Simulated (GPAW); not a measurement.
**A GW chain in GPAW: YN (P6_3/mmc)**

How does a plane-wave GW calculation on YN (P6_3/mmc) run from the first input to the gap?

Main program and level: GPAW 26.7.0; LDA and many-body steps on it, plane waves.

### Step 1. The starting structure

Symmetry: P6_3/mmc, No. 194, hexagonal system. Conventional cell: a = 4.040 Å, b = 4.040 Å, c = 4.930 Å, α = 90.00°, β = 90.00°, γ = 120.00°. Nearest to Y lie 5 N at 2.33 to 2.46 Å. N has 5 Y at 2.33 to 2.46 Å nearest. Farther neighbours and most contacts between anions are not listed.

Structure file:

```cif
data_structure
_symmetry_space_group_name_H-M 'P 1'
_symmetry_Int_Tables_number 1
_cell_length_a 4.0399
_cell_length_b 4.0399
_cell_length_c 4.9298
_cell_angle_alpha 90.000
_cell_angle_beta 90.000
_cell_angle_gamma 120.000
_cell_volume 69.68
loop_
_atom_site_label
_atom_site_type_symbol
_atom_site_fract_x
_atom_site_fract_y
_atom_site_fract_z
_atom_site_occupancy
Y1 Y 0.33333 0.66667 0.75000 1
Y2 Y 0.66667 0.33333 0.25000 1
N3 N 0.33333 0.66667 0.25000 1
N4 N 0.66667 0.33333 0.75000 1
```

The cell and positions are those that the Materials Project relaxed with its own functionals (PBE, PBE+U or r2SCAN), kept fixed. This is not the form that YN usually takes at ambient conditions.

### Step 2. Ground state

This step: GPAW 26.7.0; DFT, LDA, plane waves, PAW.

The ground-state density comes first.

run.py

```python
import json
import numpy as np
from gpaw.mpi import world
from ase import Atoms
from gpaw import GPAW, PW, FermiDirac

atoms = Atoms(['Y', 'Y', 'N', 'N'],
    cell=[[4.0398704122, 0.0000000000, 0.0000000000],
      [-2.0199352061, 3.4986304050, 0.0000000000],
      [0.0000000000, 0.0000000000, 4.9298340000]],
    scaled_positions=[[0.3333333333, 0.6666666667, 0.7500000000],
      [0.6666666667, 0.3333333333, 0.2500000000],
      [0.3333333333, 0.6666666667, 0.2500000000],
      [0.6666666667, 0.3333333333, 0.7500000000]],
    pbc=(True, True, True))
calc = GPAW(mode=PW(600),
    xc='LDA',
    kpts={'size': (6, 6, 6), 'gamma': True},
    occupations=FermiDirac(0.001),
    nbands=-8,
    convergence={'density': 1e-6, 'bands': -3},
    maxiter=100,
    txt='gs.txt')
atoms.calc = calc
res = {'energy': atoms.get_potential_energy()}
kpts = calc.get_ibz_k_points()
res['kpts'] = kpts
res['eigenvalues'] = [calc.get_eigenvalues(kpt=k) for k in range(len(kpts))]
res['n_electrons'] = calc.get_number_of_electrons()
calc.write('gs.gpw')

if world.rank == 0:
    with open('result.json', 'w') as f:
        json.dump(res, f, default=lambda x: x.tolist())
```

Launch:

```console
$ mpirun -n 4 gpaw python run.py
```

Numbers of over 12 decimals in the logs are rounded to 6 here.

The log of the run:

```text
__  _  _
 | _ |_)|_||  |
 |__||  | ||/\| - 26.7.0

Input parameters:
  mode=PW(ecut=600.0),
  convergence={'density': 1e-06, 'bands': -3},
  kpts=MonkhorstPack(size=(6, 6, 6), gamma=True),
  maxiter=100,
  nbands=-8,
  occupations=Occupations(name='fermi-dirac', width=0.001, fixmagmom=False),
  xc=XC(name='LDA')
  [... matrices ...]
Diagonalizing LCAO Hamiltonian
Converting LCAO to pw mode

        Y   N

        N   Y

Atoms  # Å, Bohr magnetons
|   | symbol |         x |        y |        z |    initial magnetic moments |
| 0 |      Y | -0.000000 | 2.332420 | 3.697375 | ( 0.0000,  0.0000,  0.0000) |
| 1 |      Y |  2.019935 | 1.166210 | 1.232458 | ( 0.0000,  0.0000,  0.0000) |
| 2 |      N | -0.000000 | 2.332420 | 1.232458 | ( 0.0000,  0.0000,  0.0000) |
| 3 |      N |  2.019935 | 1.166210 | 3.697375 | ( 0.0000,  0.0000,  0.0000) |

Unit cell  # Å
| periodic |         x |        y |        z |  lengths |     angles |
|      yes |  4.039870 | 0.000000 | 0.000000 | 4.039870 |  90.000000 |
|      yes | -2.019935 | 3.498630 | 0.000000 | 4.039870 |  90.000000 |
|      yes |  0.000000 | 0.000000 | 4.929834 | 4.929834 | 120.000000 |

Number of symmetries: 12
Symmetry operations  # r_c * U_cc + t_c -> r_c
|    | kind |            matrix            |
|  0 |  σ   |  1, 1, 0,  0,-1, 0,  0, 0, 1 |
|  1 |  S6  |  1, 1, 0, -1, 0, 0,  0, 0,-1 |
|  2 |  E   |  1, 0, 0,  0, 1, 0,  0, 0, 1 |
|  3 |  C2  |  1, 0, 0, -1,-1, 0,  0, 0,-1 |
|  4 |  C2  |  0, 1, 0,  1, 0, 0,  0, 0,-1 |
|  5 |  C3  |  0, 1, 0, -1,-1, 0,  0, 0, 1 |
|  6 |  S6  |  0,-1, 0,  1, 1, 0,  0, 0,-1 |
|  7 |  σ   |  0,-1, 0, -1, 0, 0,  0, 0, 1 |
|  8 |  σ   | -1, 0, 0,  1, 1, 0,  0, 0, 1 |
|  9 |  i   | -1, 0, 0,  0,-1, 0,  0, 0,-1 |
| 10 |  C3  | -1,-1, 0,  1, 0, 0,  0, 0, 1 |
| 11 |  C2  | -1,-1, 0,  0, 1, 0,  0, 0,-1 |

BZ-sampling:
  Number of BZ points: 216
  Number of IBZ points: 34

  Monkhorst-Pack size: [6, 6, 6]
  Monkhorst-Pack shift: [0.083333, 0.083333, 0.083333]

K-points  # in reciprocal-cell coordinates
|     |                                coordinates |     weight |
|   0 | (  0.00000000,   0.00000000,   0.00000000) | 0.00462963 |
|   1 | (  0.00000000,   0.00000000,   0.16666667) | 0.00925926 |
|   2 | (  0.00000000,   0.00000000,   0.33333333) | 0.00925926 |
|   3 | (  0.00000000,   0.00000000,   0.50000000) | 0.00462963 |
|   4 | (  0.16666667,   0.00000000,  -0.33333333) | 0.02777778 |
|   5 | (  0.16666667,   0.00000000,  -0.16666667) | 0.02777778 |
|   6 | (  0.16666667,   0.00000000,   0.00000000) | 0.02777778 |
|   7 | (  0.16666667,   0.00000000,   0.16666667) | 0.02777778 |
|   8 | (  0.16666667,   0.00000000,   0.33333333) | 0.02777778 |
|   9 | (  0.16666667,   0.00000000,   0.50000000) | 0.02777778 |
| ... |                                            |            |
|  33 | (  0.50000000,   0.50000000,   0.50000000) | 0.01388889 |

Plane wave coefficients: 2352
Cutoff: 600.0 eV

Spin-components: 1 (collinear spins)
Bands:           24
Projectors:      22
Spin-degeneracy: 2
Datatype:        complex128

  Storage: CPU
  Wave functions: 29_859_072 bytes (7_464_768 per core)
  Projectors: 29_859_072 bytes (7_464_768 per core)
  [... matrices ...]
Parallelization:
  kpt:    4
  domain: 1
  band:   1

Density:
  Valence electrons: 32.0
  Components: 1
  Grid points: [24 24 28]
  Charge: 0.0  # |e|

Potential:
  Grid points: [24 24 28]

species:
  Y:
    name:    Yttrium
    Z:       39.0
    valence: 11
    core:    28
    charge:  0.0  # [|e|]
    compensation charges:
      type: gauss
      rc: 0.40  # [Å]
      lmax: 2
    cutoffs:
      filter: 2.39  # [Å]
      core: 1.70  # [Å]
    projectors
    | kind |    occ | energy [eV] | rcut [Å] |
    |   4s |  2.000 |     -47.976 |    1.328 |
    |   5s |  2.000 |      -4.228 |    1.328 |
    |   4p |  6.000 |     -27.951 |    1.318 |
    |   5p |  0.000 |      -1.496 |    1.318 |
    |   4d |  1.000 |      -2.645 |    1.286 |
    |    d |        |      24.567 |    1.286 |

    Using partial waves for Y as LCAO basis

  N:
    name:    Nitrogen
    Z:       7.0
    valence: 5
    core:    2
    charge:  0.0  # [|e|]
    compensation charges:
      type: gauss
      rc: 0.18  # [Å]
      lmax: 2
    cutoffs:
      filter: 1.11  # [Å]
      core: 0.96  # [Å]
    projectors
    | kind |    occ | energy [eV] | rcut [Å] |
    |   2s |  2.000 |     -18.420 |    0.603 |
    |   2p |  3.000 |      -7.237 |    0.529 |
    |    s |        |       8.791 |    0.603 |
    |    p |        |      19.974 |    0.529 |
    |    d |        |       0.000 |    0.577 |

    Using partial waves for N as LCAO basis

Reference energy: -186917.521733  # eV

eigensolver:
  PPCG
  Converge bands: -3
  niter=2

density mixing:
  MSR1-Mixer
  Pratt-step length: 0.05
  Maximum mixing coefficient: 0.75
  Old densities: 10
  SVD Regularization: 0.005
  Good broyden scale: 1.0
  Trust region scale: 1.0
  Backstep threshold: 4.0
  History deletion threshold: 6.0
  Fourier metric: weight=20.0, sigma=0.015

occupation numbers:
  Fermi-Dirac:
    width: 0.0010  # eV

poisson solver:
  ecut: 4800.0  # eV

xc functional:
  name: None

Initialization done in: 1.195 s

convergence criteria:
- Maximum integral of absolute [dens]ity change: 1e-06 electrons / valence electron
- Maximum [total energy] change in last 3 cyles: 0.0005 eV / valence electron
- Maximum integral of absolute [eigenst]ate change: 4e-08 eV^2 / valence electron
maximum number of iterations: 100

SCF iterations
|iter     |     time |      energy | eigst |  dens |
|iter:   1|  |  -40.998633 | +0.36 |       |
|iter:   2|  |  -39.249742 | -0.92 | -0.77 |
|iter:   3|  |  -35.639816 | +0.13 | -0.83 |
|iter:   4|  |  -35.589678 | -1.56 | -1.41 |
|iter:   5|  |  -35.562459 | -2.19 | -1.63 |
|iter:   6|  |  -35.561926 | -3.11 | -2.64 |
|iter:   7|  |  -35.561981c| -3.38 | -3.01 |
|iter:   8|  |  -35.561971c| -3.93 | -3.64 |
|iter:   9|  |  -35.561971c| -4.55 | -4.53 |
|iter:  10|  |  -35.561971c| -5.01 | -5.05 |
|iter:  11|  |  -35.561971c| -5.27 | -5.98 |
|iter:  12|  |  -35.561971c| -5.60 | -6.49c|
|iter:  13|  |  -35.561971c| -5.89 | -7.12c|
|iter:  14|  |  -35.561971c| -6.16 | -7.77c|
|iter:  15|  |  -35.561971c| -6.53 | -8.42c|
|iter:  16|  |  -35.561971c| -6.75 | -8.72c|
|iter:  17|  |  -35.561971c| -6.96 | -8.96c|
|iter:  18|  |  -35.561971c| -7.21 | -9.28c|
|iter:  19|  |  -35.561971c| -7.55c| -9.47c|

Converged in 19 steps
SCF loop duration: 10.819 s (0.569 s/step)
Energy contributions relative to reference atoms: (reference = -186917.521733)
  [... matrices ...]
Energy contributions:
  Kinetic:          16.452630
  Coulomb:         -18.381012
  Zero:             -0.545173
  External:          0.000000
  Xc:              -33.088417
  Entropy:          -0.000000
  Spinorbit:         0.000000
  ----------------------------
  Free energy:     -35.561971
  Extrapolated:    -35.561971

dipole moment: (0.000001, 0.000001, 0.000002)  # |e|*Ang

Fermi level: 6.449
Eigenvalues  # (at kpt = [0.000, 0.000, 0.000])
| band index |      eig [eV] | occ [0-2] |
|          0 |       -34.495 |     2.000 |
|        ... |               |           |
|          8 |        -6.145 |     2.000 |
|          9 |        -5.801 |     2.000 |
|         10 |         4.112 |     2.000 |
|         11 |         4.112 |     2.000 |
|         12 |         4.318 |     2.000 |
|         13 |         4.318 |     2.000 |
|         14 |         4.979 |     2.000 |
|         15 |         6.278 |     2.000 |
|         16 |         8.079 |     0.000 |
|         17 |         9.216 |     0.000 |
|         18 |         9.216 |     0.000 |
|         19 |        11.266 |     0.000 |
|         20 |        12.196 |     0.000 |
|         21 |        12.196 |     0.000 |
|         22 |        12.514 |     0.000 |
|         23 |        13.927 |     0.000 |

Gap: 0.650 eV
Transition (v -> c):
  (s=0, k=0, n=15, [0.00, 0.00, 0.00]) -> (s=0, k=20, n=16, [0.33, 0.33, 0.00])
Direct/indirect transitions are different
Direct gap: 0.914 eV
Transition at: (s=0, k=20, n=15, [0.33, 0.33, 0.00])
# Writing to gs.gpw (mode='')
  [... matrices ...]
```

The job ended after 13 s (4 MPI ranks of Arm Neoverse V2, shared host; peak memory 0.77 GiB; 53 s of CPU time).

Numbers from this step:

```
total energy               : -35.56 eV
gap                        : 0.6500 eV
k of the valence top       : 0, 0, 0
k of the conduction bottom : 0.3333, 0.3333, 0
least direct gap           : 0.9139 eV
```

The gap is indirect, with the least direct gap 0.26 eV higher.

### Step 3. Empty states on the mesh, 3×3×4 mesh, 244 bands

The sums over transitions need many empty states on a uniform mesh; this step solves for them.

run.py

```python
import json
import numpy as np
from gpaw.mpi import world
from gpaw import GPAW

calc = GPAW('gs.gpw').fixed_density(kpts={'size': (3, 3, 4), 'gamma': True},
    parallel={'domain': 1, 'band': 1},
    txt='nscf.txt')
calc.diagonalize_full_hamiltonian(nbands=244)
calc.write('full.gpw', mode='all')
res = {}
kpts = calc.get_ibz_k_points()
res['kpts'] = kpts
res['eigenvalues'] = [calc.get_eigenvalues(kpt=k) for k in range(len(kpts))]
res['n_electrons'] = calc.get_number_of_electrons()

if world.rank == 0:
    with open('result.json', 'w') as f:
        json.dump(res, f, default=lambda x: x.tolist())
```

Launch:

```console
$ mpirun -n 4 gpaw python run.py
```

The log of the run:

```text
Diagonalizing LCAO Hamiltonian
Converting LCAO to pw mode
convergence criteria:
- Maximum integral of absolute [eigenst]ate change: 4e-08 eV^2 / valence electron
maximum number of iterations: 100

SCF iterations
|iter     |     time |      energy | eigst |  dens |
|iter:   1|  |             | +0.25 |       |
|iter:   2|  |             | -1.27 |       |
|iter:   3|  |             | -2.25 |       |
[...]
|iter:  19|  |             | -7.09 |       |
|iter:  20|  |             | -7.24 |       |
|iter:  21|  |             | -7.50c|       |
SCF steps: 21
  __  _  _
 | _ |_)|_||  |
 |__||  | ||/\| - 26.7.0

Input parameters:
  mode=PW(ecut=600.0),
  convergence={'density': 1e-06, 'bands': -3},
  gpts=array([24, 24, 28]),
  kpts=MonkhorstPack(size=(3, 3, 4), gamma=True),
  maxiter=100,
  nbands=24,
  occupations=Occupations(name='fermi-dirac', width=0.001, fixmagmom=False),
  parallel={'domain': 1, 'band': 1},
  xc=XC(name='LDA')
Matrix size: 2300x2300
# Writing to full.gpw (mode='all')
  [... matrices ...]

timing:  # [seconds]
  Total: 29.927  # ━━━━━━━━━━━━━━━━━━━━━━━━━━━━━━━━━━━━━━━━━━━━━━━━━━━━━━━━━━
```

The job ended after 36 s (4 MPI ranks; peak memory 2.4 GiB).

This step gave:

* gap: 0.6500 eV
* k of the valence top: 0, 0, 0
* k of the conduction bottom: 0.3333, 0.3333, 0
* least direct gap: 0.9139 eV
* k points computed: 10
* lowest point of the top converged band, above the valence top: 114.0091 eV

On this mesh the gap is 0.650 eV.

### Step 4. Screening and self-energy, 3×3×4 mesh, 108 bands, screening to 78 eV

Now the one-shot GW correction: screening in the RPA, then the self-energy of the levels asked for.

This step: G0W0 on LDA, plane waves, PAW.

run.py

```python
import json
import numpy as np
from gpaw.mpi import world
from gpaw.response.g0w0 import G0W0

gw = G0W0('full.gpw',
    filename='gw',
    kpts=[0, 7],
    bands=(14, 18),
    ecut=78,
    nbands=108,
    integrate_gamma='WS',
    ppa=True)
gw.calculate()
res = {mode: {k: v for k, v in r.items() if k != 'sigma_eskwn'}
       for mode, r in gw.all_results.items()}

if world.rank == 0:
    with open('result.json', 'w') as f:
        json.dump(res, f, default=lambda x: x.tolist())
```

Launch:

```console
$ mpirun -n 4 gpaw python run.py
```

The log of the run:

```text
Using integrator: PointIntegrator
FrequencyGridDescriptor(from 0.000+0.000j to 0.000+27.211j eV, 2 points)
Nonperiodic BCs:  [False False False]
Using integrator: PointIntegrator
FrequencyGridDescriptor(from 0.000+0.000j to 0.000+27.211j eV, 2 points)
Nonperiodic BCs:  [False False False]
  ___  _ _ _
 |   || | | |
 | | || | | |
 |__ ||_____|
 |___|

BZ k-points: Symmetries present (total): 12

  [... matrices ...]
36 k-points: 3 x 3 x 4 Monkhorst-Pack grid + [0.000000,0.000000,1/8]
10 k-points in the irreducible part of the Brillouin zone
       k-points in crystal coordinates                weights
   0:     0.00000000    0.00000000    0.00000000          1/36
   1:     0.00000000    0.00000000    0.25000000          2/36
   2:     0.00000000    0.00000000    0.50000000          1/36
   3:     0.33333333    0.00000000   -0.25000000          6/36
   4:     0.33333333    0.00000000    0.00000000          6/36
   5:     0.33333333    0.00000000    0.25000000          6/36
   6:     0.33333333    0.00000000    0.50000000          6/36
   7:     0.33333333    0.33333333    0.00000000          2/36
   8:     0.33333333    0.33333333    0.25000000          4/36
   9:     0.33333333    0.33333333    0.50000000          2/36

Distributing spins, k-points and bands (1 x 2 x 4) over 4 processes
Number of blocks: 1

Quasi particle states:
k-points (IBZ indices): [0, 7]
Band range: (14, 18)
  [... matrices ...]
Computational parameters:
Plane wave cut-off: 78 eV
Number of bands: 108
Coulomb cutoff: None
Broadening: 0.1 eV

fxc modes: GW
Kernel: RPA
Using Godby-Needs plasmon-pole approximation:
  Fitting energy: i*E0, E0 = 1.000 Hartree
Summing all q:

Calculating screened Coulomb potential
No Coulomb truncation
FrequencyGridDescriptor(from 0.000+0.000j to 0.000+27.211j eV, 2 points)
Removing empty qpoint cache files...

Calculating chi0 body with:
    Ground state adapter containing:
    Number of spins: 1
    Number of kpoints: 36
    Number of irreducible kpoints: 10
    Number of completely occupied states: 16
    Number of partially occupied states: 16
    Occupied states memory: 3.9375 M / cpu

    Linear response parametrization:
    q_c: [0.0, 0.0, 0.0]
    Number of frequency points: 2
    Planewave cutoff: 78.0
    Number of bands: 108
    Number of planewaves: 109
    Broadening (eta): 1e-06
    comm.size: 4
    kncomm.size: 4
    blockcomm.size: 1

    Memory estimate of potentially large arrays:
        chi0_wGG: 0.362579 M / cpu
Integrating chi0 body.

Symmetries of q_c:
    Direct symmetries (Uq -> q): 12
    Indirect symmetries (TUq -> q): 0
In total 12 allowed symmetries.

  [... matrices ...]
10 groups of equivalent kpoints. 72.222222% reduction.

Integral kind: response function
Integrating chi0 head and wings.

Symmetries of q_c:
    Direct symmetries (Uq -> q): 12
    Indirect symmetries (TUq -> q): 0
In total 12 allowed symmetries.

  [... matrices ...]
10 groups of equivalent kpoints. 72.222222% reduction.

Integral kind: response function wings

Calculating chi0 body with:
    Ground state adapter containing:
    Number of spins: 1
    Number of kpoints: 36
    Number of irreducible kpoints: 10
    Number of completely occupied states: 16
    Number of partially occupied states: 16
    Occupied states memory: 3.9375 M / cpu

[... the further q-points ...]

Results:
f:      Occupation numbers
eps:     KS-eigenvalues [eV]
vxc:     KS vxc [eV]
exx:     Exact exchange [eV]
sigma:   Self-energies [eV]
dsigma:  Self-energy derivatives
Z:       Renormalization factors
qp:      QP-energies [eV]

k-point 0 (0): (0.000, 0.000, 0.000)                GW
band       f     eps     vxc     exx   sigma  dsigma       Z      qp
                                                                   GW
  14   1.000   4.979 -16.834 -20.490   3.463  -0.276   0.783   4.828
  15   1.000   6.278 -17.509 -20.281   3.000  -0.289   0.776   6.455
  16   0.000   8.079 -10.224  -5.973  -3.762  -0.219   0.820   8.480
  17   0.000   9.216 -14.147  -8.157  -4.374  -0.227   0.815  10.533

k-point 1 (7): (0.333, 0.333, 0.000)                GW
band       f     eps     vxc     exx   sigma  dsigma       Z      qp
                                                                   GW
  14   1.000   5.081 -16.540 -19.711   3.142  -0.286   0.777   5.058
  15   1.000   6.014 -17.409 -20.146   2.915  -0.289   0.776   6.151
  16   0.000   6.928 -11.911  -7.222  -3.635  -0.218   0.821   7.794
  17   0.000   7.815 -13.418  -8.800  -3.388  -0.234   0.811   8.812
```

It took 25 s on 4 MPI ranks; peak memory 1.3 GiB.

This step gave:

```
G0W0 gap on the points computed              : 1.339 eV
least direct G0W0 gap on the computed points : 1.642 eV
Z at the valence top                         : 0.7756
Z at the conduction bottom                   : 0.8209
starting gap on the mesh                     : 0.6500 eV
k of the valence top                         : 0, 0, 0
k of the conduction bottom                   : 0.3333, 0.3333, 0
```

The gap on the mesh goes from 0.65 eV to 1.34 eV, a correction of +0.69 eV.

Limits: finite bands, cutoff and mesh; no spin-orbit coupling; coarse k mesh. v1 is the top filled band, c1 the lowest empty one. The levels before and after the correction (eV, zero at the valence-band top of each column):

|  | conduction bottom | valence top |
| --- | --- | --- |
| Kohn-Sham | 0.65 | 0.00 |
| G0W0 | 1.34 | 0.00 |

```
                        level  energy (eV)
Kohn-Sham                Γ v2       -1.299
Kohn-Sham                Γ v1        0.000
Kohn-Sham                Γ c1        1.801
Kohn-Sham                Γ c2        2.938
Kohn-Sham  (0.333 0.333 0) v2       -1.197
Kohn-Sham  (0.333 0.333 0) v1       -0.264
Kohn-Sham  (0.333 0.333 0) c1        0.650
Kohn-Sham  (0.333 0.333 0) c2        1.537
     G0W0                Γ v2       -1.627
     G0W0                Γ v1        0.000
     G0W0                Γ c1        2.024
     G0W0                Γ c2        4.078
     G0W0  (0.333 0.333 0) v2       -1.397
     G0W0  (0.333 0.333 0) v1       -0.304
     G0W0  (0.333 0.333 0) c1        1.339
     G0W0  (0.333 0.333 0) c2        2.357
```

### Step 5. Where the time went

Times are wall times on 4 MPI ranks of Arm Neoverse V2, shared host, good to a factor of about two.

```csv
step,time,share,memory (GiB)
ground state,13 s,18 %,0.77
empty states on the mesh,36 s,48 %,2.4
screening and self-energy,25 s,34 %,1.3
```

### Step 6. Results

- LDA gap: 0.65 eV, indirect
- G0W0 gap on the mesh: 1.34 eV
- GW settings: 3×3×4 mesh, 108 bands, screening to 78 eV, Godby-Needs plasmon pole
- known limits: not at the basis limit; no spin-orbit coupling; coarse k mesh

G0W0 moves the gap on the mesh from 0.65 eV to 1.34 eV (+0.69 eV), with Z of 0.78 and 0.82 at the edges. Only 2 of the mesh's irreducible points were corrected, so a valley elsewhere could overtake. Bands and cutoff are finite, so the gap is not at the basis limit. The miss can reach some tenths of an eV and take either sign; the mesh is an error of its own. These stock PAW sets were not made for GW. In the G0W0 run levels were corrected at 2 k points alone, so a gap called «on the mesh» is the least over those, and an edge elsewhere would be missed. The 3×3×4 mesh is coarse for this cell, which bears on the long-range parts of exchange and screening. The many-body steps are scalar-relativistic: spin-orbit coupling is not in them.

[Paths, hosts, dates, memory and timing lines, banners, echoed tables and standing remarks are left out of the program output.]

[Logs are printed without paths, hosts, clocks, repeated set-up lines and the standing remarks that a program may print on its own settings, such as how far it seeks lower states.]

[Runs of the session that timed out or met a known fault of the program may be left out.]

[Hosts, paths, dates, database ids (printed as entryN), source tags and the programs' standing remarks are cut or masked in the printed files.]
